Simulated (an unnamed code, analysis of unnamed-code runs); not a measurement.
**Si (Fd-3m):S_Si, thermodynamic levels from a 64-atom cell**

Wanted: the transition levels of a substitutional impurity in Si (Fd-3m), from a cell of 64 host atoms with 1 Si taken out and 1 S put in.

Main program and level: unnamed code; place-levels on r2SCAN runs: charge-transition levels and formation energies with image-charge correction and potential alignment at the atomic sites.

Experimental background.

For Si, diamond cubic (unstructured n-type silicon wafer, reference for black silicon, 300 K), “Enhanced near-infrared absorber: two-step fabricated structured black silicon and its device application” (2018, pmc:6179974) gives, by absorptance spectroscopy with Tauc analysis: band gap (indirect optical gap from Tauc plot of Kubelka-Munk function) 1.12 eV [Extrapolated Tauc tangent of Kubelka-Munk function at room temperature; phonon-assisted …].

## Step 1: Starting point

The cell holds 64 atoms: 63 Si and 1 S. Its edges and angles: a = 10.888 Å, b = 10.888 Å, c = 10.888 Å, α = 90.0°, β = 90.0°, γ = 90.0°. It derives from Si (space group Fd-3m). Nearest the centre at fractional (0.500, 0.500, 0.500): S57 at 0.00 Å, Si16 at 2.36 Å, Si38 at 2.36 Å, Si23 at 2.36 Å, Si61 at 2.36 Å, Si42 at 3.85 Å, Si28 at 3.85 Å, Si27 at 3.85 Å.

Known beforehand: the electronic dielectric constant, 13.23, and the static one, 13.23, computed on the host (DFPT, PBEsol, on the LDA cell), and a cell off the functional's own equilibrium shifts the ionic part.

The cell's shortest repeat is 10.9 Å.

## Step 2: Charge states

Levels follow from differences of total energies between charge states, each relaxed by itself.

Each atom starts 0.05 Å or so off its site in a random direction: a symmetric start keeps its symmetry, and would miss off-centre moves and Jahn–Teller distortions. Forces are taken at the zone centre alone. The cell holds 1 electron fewer than the neutral one, with a uniform background that keeps it neutral on the whole. The electron count is odd, so at least one spin is unpaired; this run locks the moment at 1 μB.

The sampling was tested on the host first: at the k-points planned (1x1x1 Gamma-centred) its energy lies 0.102 eV an atom from the dense-mesh value, so the final energies take a denser sampling.

One state's input; the others differ in charge, spin, start and seed, and in occupations where the table says so.

Input file qp1_M1.relax_smeared/input.yaml:

```yaml
crystal:
  lattice:
    - [10.88849286, 0.0, 0.0]
    - [0.0, 10.88849286, 0.0]
    - [0.0, 0.0, 10.88849286]
  atoms:
    - { symbol: Si, position: [0.0, 0.0, 0.0] }
    - { symbol: Si, position: [0.0, 0.25, 0.25] }
[... 9 atom lines left out ...]
    - { symbol: Si, position: [0.25, 0.25, 0.5] }
[... 3 atom lines left out ...]
    - { symbol: Si, position: [0.375, 0.375, 0.625] }
[... 2 atom lines left out ...]
    - { symbol: Si, position: [0.25, 0.5, 0.25] }
[... 3 atom lines left out ...]
    - { symbol: Si, position: [0.375, 0.625, 0.375] }
[... 3 atom lines left out ...]
    - { symbol: Si, position: [0.25, 0.5, 0.75] }
    - { symbol: Si, position: [0.25, 0.75, 0.5] }
[... 5 atom lines left out ...]
    - { symbol: Si, position: [0.5, 0.25, 0.25] }
[... 3 atom lines left out ...]
    - { symbol: Si, position: [0.625, 0.375, 0.375] }
[... 3 atom lines left out ...]
    - { symbol: Si, position: [0.5, 0.25, 0.75] }
[... 1 atom line left out ...]
    - { symbol: Si, position: [0.75, 0.25, 0.5] }
    - { symbol: Si, position: [0.625, 0.125, 0.625] }
    - { symbol: Si, position: [0.625, 0.375, 0.875] }
[... 3 atom lines left out ...]
    - { symbol: Si, position: [0.5, 0.75, 0.25] }
    - { symbol: Si, position: [0.75, 0.5, 0.25] }
[... 1 atom line left out ...]
    - { symbol: Si, position: [0.625, 0.625, 0.125] }
[... 3 atom lines left out ...]
    - { symbol: S, position: [0.5, 0.5, 0.5] }
    - { symbol: Si, position: [0.5, 0.75, 0.75] }
    - { symbol: Si, position: [0.75, 0.5, 0.75] }
    - { symbol: Si, position: [0.75, 0.75, 0.5] }
    - { symbol: Si, position: [0.625, 0.625, 0.625] }
[... 2 atom lines left out ...]
    - { symbol: Si, position: [0.875, 0.875, 0.625] }
  host:
    repeats: [2, 2, 2]
    atoms:
      - { symbol: Si, position: [0.0, 0.0, 0.0] }
      - { symbol: Si, position: [0.0, 0.5, 0.5] }
      # ... 6 more atoms of the perfect host
total_charge: 1
basis:
  ecutwfc: 500
  xc_grid: 2
hamiltonian:
  xc: r2scan
kpoints:
  mp_grid: { grid: [1, 1, 1] }
magnetization:
  spin_polarized: true
  initial_magnetization: 1
  spin_locking: { lock_magnetization: hard }
scf:
  occupations: { method: fermi_dirac, width: 0.01 }
  max_iter: 100
output:
  forces: true
  charged_corrections:
    epsilon: 13.23
    static_epsilon: 13.23
    defect_position: [0.5, 0.5, 0.5]
relax:
  f_tol: 0.01
  max_steps: 80
  random_displacement: { amplitude: 0.05, seed: 8199 }
checkpoint:
  write: "../qp1_M1.relax_smeared.run"
  compress: false
  write_wavefunctions: true
  write_every: 100000
```

The run is started by

```console
> dft run input.yaml --threads 4 --pin off --max-ram 8478MiB --backend cpu --events-out ev --progress --plain --runs-dir out
```

The relaxed structure is kept and the sampling changed to a 2×2×2 shifted mesh.

The run of this state that the levels use, under r2SCAN:

Input file qp1_M1.point/input.yaml:

```yaml
crystal:
  checkpoint: "../qp1_M1.relax_smeared.run"
  host: checkpoint
total_charge: 1
basis:
  ecutwfc: 500
  xc_grid: 2
hamiltonian:
  xc: r2scan
kpoints:
  mp_grid: { grid: [2, 2, 2], shift: [0.5, 0.5, 0.5] }
magnetization:
  spin_polarized: true
  initial_magnetization: 1
  spin_locking: { lock_magnetization: hard }
scf:
  occupations: { method: fermi_dirac, width: 0.01 }
  max_iter: 100
output:
  forces: true
  eigenvalues: true
  charged_corrections:
    epsilon: 13.23
    static_epsilon: 13.23
    defect_position: [0.5, 0.5, 0.5]
  eigenstates: { localisation: true }
  populations: true
  efg: {}
  band_densities: [{ bands: [v1, v1] }, { bands: [c1, c1] }]
  write_density: true
  write_potential: true
  volumetric_format: npy
  elf: true
checkpoint:
  read: "../qp1_M1.relax_smeared.run"
  write: "../qp1_M1.point.run"
  compress: false
  write_wavefunctions: false
  write_every: 100000
```

Relaxations under r2SCAN at the zone centre alone; times on 4 threads of Arm Neoverse V1, shared host:

```
charge  moment (μB)  occupations    outcome  steps  largest displacement against the far atoms (Å)     time
     0            0  fermi-dirac  converged      5                                            0.13     55 s
    +1            1  fermi-dirac  converged      4                                            0.11  2.2 min
    −1            1  fermi-dirac  converged      8                                            0.24  3.8 min
     0            2  fermi-dirac  converged      7                                            0.28  3.4 min
```

Single points under r2SCAN at a 2×2×2 shifted mesh; times on 4 threads of Arm Neoverse V1, shared host:

```
charge  moment (μB)  occupations    outcome     time
     0            0  fermi-dirac  converged    2 min
    +1            1  fermi-dirac  converged  5.8 min
    −1            1  fermi-dirac  converged  4.8 min
     0            2  fermi-dirac  converged  5.9 min
```

Distances (Å) from S57 to the nearest atoms after relaxation with r2SCAN:

```
charge  moment (μB)       1.       2.       3.       4.       5.       6.
    −1            1  Si 2.39  Si 2.39  Si 2.40  Si 2.79  Si 3.70  Si 3.70
     0            0  Si 2.49  Si 2.49  Si 2.49  Si 2.49  Si 3.85  Si 3.85
     0            2  Si 2.35  Si 2.35  Si 2.35  Si 2.88  Si 3.65  Si 3.65
    +1            1  Si 2.47  Si 2.47  Si 2.47  Si 2.47  Si 3.85  Si 3.85
```

## Step 3: Levels against the band edges, r2SCAN

A charged cell interacts with its images and the background, and its potential has another zero than the host's. place-levels removes the first by a point-charge model, screened by the static dielectric constant since the ions have relaxed around the charge, and the second by comparing potentials at atoms far from the defect.

The host is a run of the defect-free crystal in the same cutoffs, grids and k-points, so that basis and sampling errors cancel in part in the differences. The host is run in a cell of 8 atoms on a matching mesh. Its band edges are searched through the zone by a band path, so the gap is smaller than, or equal to, that on the mesh. Chemical potentials are energies per atom of Si (diamond) and S (S12 rings, Pnnm, not the stable S8 form), run with the same functional and cutoff.

Input file levels.point.yaml:

```yaml
host:
  run: host.point.run
states: [q0.point.run, qp1_M1.point.run, qm1_M1.point.run, q0_M2.point.run]
geometry_from:
  q0.point.run: q0.relax_smeared.run
  qp1_M1.point.run: qp1_M1.relax_smeared.run
  qm1_M1.point.run: qm1_M1.relax_smeared.run
  q0_M2.point.run: q0_M2.relax_smeared.run
chemical_potentials:
  Si:
    energy: -639.066011
    dataset: "<sha256 of the dataset>"
  S:
    energy: -905.805179
    dataset: "<sha256 of the dataset>"
epsilon: 13.23
static_epsilon: 13.23
vertical:
  - { from: qp1_M1.point.run, to: qp1_M1.point_neutral.run }
  - { from: qm1_M1.point.run, to: qm1_M1.point_neutral.run }
```

The run is started by

```console
> dft place-levels levels.point.yaml -- --threads 4 --pin off --max-ram 8478MiB
```

Numbers of over 12 decimals in the logs are rounded to 6 here.

The program printed:

```text
[... repeated set-up lines and file paths are left out, and long positions are rounded to six places ...]
(+1/0) 0.568 eV above the valence edge, 0.202 eV under the conduction edge
(0/-1) 0.869 eV above the valence edge (+1.179 eV without the band-filling correction), in the conduction band
formation energy of charge +1: +0.830 eV with the Fermi level at the valence edge
formation energy of charge 0: +1.398 eV with the Fermi level at the valence edge
formation energy of charge -1: +2.267 eV with the Fermi level at the valence edge
vertical +1 to 0: no energy, since no alignment is typed
  the change from vertical[0].from (qp1_M1.point.run) to vertical[0].to (qp1_M1.point_neutral.run): by its spins about the atoms it stands at 0.500 0.500 0.500, with an rms radius of about 4.2 Å (2.4 2.4 2.4 Å across the planes of the cell's vectors); [...]
vertical -1 to 0: no energy, since no alignment is typed
  the change from vertical[1].from (qm1_M1.point.run) to vertical[1].to (qm1_M1.point_neutral.run): by its spins about the atoms it stands at 0.397 0.397 0.602, with an rms radius of about 4.3 Å (2.5 2.5 2.5 Å across the planes of the cell's vectors); [...]
  edges by r2scan, gap 0.770 eV; the host is sampled to repeats of 30.80 Å
  the defect's cells are sampled to repeats of 30.80 Å, like sampling
  charge +1: -41172.1837 eV with its correction of +0.148 eV, at epsilon 13.23, aligned at sites: +0.0059 eV, mean over 35 atomic sites at or beyond 5.44 Å from the defect at [0.5000, 0.5000, 0.5000], with +0.000000 for the charge's moments and without [...]
  charge 0: +0.000 eV for its dipole among its images, +0.000 omitted
  charge -1: -41158.2835 eV with its correction of +0.082 eV, at epsilon 13.23, aligned at sites: +0.0596 eV, mean over 35 atomic sites at or beyond 5.44 Å from the defect at [0.5000, 0.5000, 0.5000], with +0.000000 for the charge's moments and without [...]
  charge 0: states[3] (q0_M2.point.run) stands 0.281 eV higher, with a moment of 2.00 μB against 0.00
  of states[1] (qp1_M1.point.run): how wide its charge is, is not read beside other atoms or cores, and a band state would take no correction. [...]
  of states[2] (qm1_M1.point.run): it parts from the run at its places by a charge that spreads by about 2.5 Å along one vector (1.9 Å or more is wide), by the spins about the atoms, where the cell does not tell a trapped carrier from a band state. [...]
  of states[3] (q0_M2.point.run): its moments are held at its close (magnetization.spin_locking), by a field of 0.067 eV a Bohr magneton, and its energy and levels are of the state that this holds: a run that lets them go can end lower; [...]
  of vertical[0].from (qp1_M1.point.run): stability_check_not_made; [...]
  of vertical[1].from (qm1_M1.point.run): stability_check_not_made; [...]
```

Elapsed: 0.48 s, on 4 threads of Arm Neoverse V1, shared host.

Levels between the charges placed, in eV above the valence top:

```
        gap (eV)  (+1/0)  (0/−1)
r2SCAN      0.77    0.57    0.87
```

Corrections by state:

```
charge  moment (μB)  image terms and alignment (eV)  band filling (eV)  ε used  over the lowest of its charge, as the program ranks them, band filling apart (eV)
    +1          1.0                           0.148                  -   13.23                                                                              0.000
     0          0.0                           0.000                  -       -                                                                              0.000
    −1          1.0                           0.082             -0.310   13.23                                                                              0.000
     0          2.0                           0.000                  -       -                                                                              0.281
```

The charged structures listed were also run neutral, and place-levels reads from each pair, by the potential or the spins, how wide the charge is by which they differ; that can be the carrier of either run.

```
charge  rms radius (Å)  spread where it is widest against the cell (Å)  wide from (Å)  reading
    +1             4.2                                            2.42           1.89     wide
    −1             4.3                                            2.49           1.89     wide
```

The neutral runs of these pairs need not share the spin of the lowest neutral state, and very wide values only mean spread over the cell.

From the program's caveats on the states, each cut to its opening words:

- charge +1 (1 μB): how wide its charge is, is not read beside other atoms or cores, and a band state would take no correction
- charge +1 (1 μB), −1 (1 μB), 0 (2 μB): flagged: stability check not made
- charge −1 (1 μB): it parts from the run at its places by a charge that spreads by about 2.5 Å along one vector (1.9 Å or more is wide), by the spins about the atoms, where the [...]
- charge −1 (1 μB): a band-filling correction moves a carrier to the host's band edge, which changes its energy by -0.310 eV
- charge 0 (2 μB): its moments are held at its close (magnetization.spin_locking), by a field of 0.067 eV a Bohr magneton, and its energy and levels are of the state that this [...]

Chemical potentials of the elements' reference phases, run alike. Formation energy by charge state (elemental references; gap 0.77 eV):

```
charge  at valence top (eV)  at conduction bottom (eV)  correction included (eV)
    +1                 0.83                       1.60                      0.15
     0                 1.40                       1.40                      0.00
    −1                 2.27                       1.50                     -0.23
```

(Fermi level (eV), lowest formation energy (eV)): (0.00, 0.83), (0.07, 0.90), (0.14, 0.97), (0.21, 1.04), (0.28, 1.11), (0.35, 1.18), (0.42, 1.25), (0.49, 1.32), (0.56, 1.39), (0.63, 1.40), (0.70, 1.40), (0.77, 1.40)

## Step 4: Summary of results

- gap of the host: 0.77 eV (r2SCAN)
- level (plus 1/0): 0.57 eV above the valence top
- level (0/minus 1): 0.87 eV above the valence top, past the conduction bottom (1.18 eV above the valence top without the band-filling term)
- lowest of the charges placed, just above the valence top (0.02 eV): +1
- lowest of the charges placed, just below the conduction bottom (0.02 eV): 0
- lowest formation energy at mid-gap of the charges run, elemental references: 1.22 eV

**Reading.** Of the charges placed (−1, 0 and +1), the lowest changes at 0.57 eV (+1/0) above the valence top, in a gap of 0.77 eV. Charges above +1 were not placed, so these runs say nothing of levels that involve them. States placed: +1 at 1 μB; 0 at 0 μB and 2 μB; −1 at 1 μB. Other spin states or structures, where not listed, weren't placed. The program finds carriers beyond a band edge of the host and adds a band-filling term at charge −1 (-0.31 eV); steps to such a charge show no bound level, and a defect level inside a band would be read the same way. S is taken at its element; compounds, which aren't counted here, bound the chemical potentials and would shift these formation energies. What this leaves open: r2SCAN makes the gap too small and tends to spread out bound carriers; force components of up to 0.16 eV/Å remain in a run at the final settings.

Computed beside measured:

```
                             quantity  measured           r2SCAN
band gap (least gap of the host) (eV)      1.12  0.77 (-0.35 eV)
```

Measured values from pmc:6179974 (2018).

How well it matches: The band gap is off by -0.35 eV: fair agreement. Local and semilocal functionals usually give gaps below the measured ones. An optical gap can lie under the band gap by the exciton's binding. Zero-point and thermal motion shift the measured gap.

[Logs are printed without paths, hosts, clocks, repeated set-up lines and the standing remarks that a program may print on its own settings, such as how far it seeks lower states.]

[Hosts, paths, dates, database ids (printed as entryN), source tags and the programs' standing remarks are cut or masked in the printed files.]

[Where a table of states has a column of steps, it counts the stored structures, which are thinned; the runs took as many ionic steps or more.]

[A defect's name tells the site on which it was built; relaxed atoms can leave that site.]

[For some hosts the program warned that the k-mesh of the response run may be too coarse for force constants and the static dielectric constant; such warnings are not shown here.]
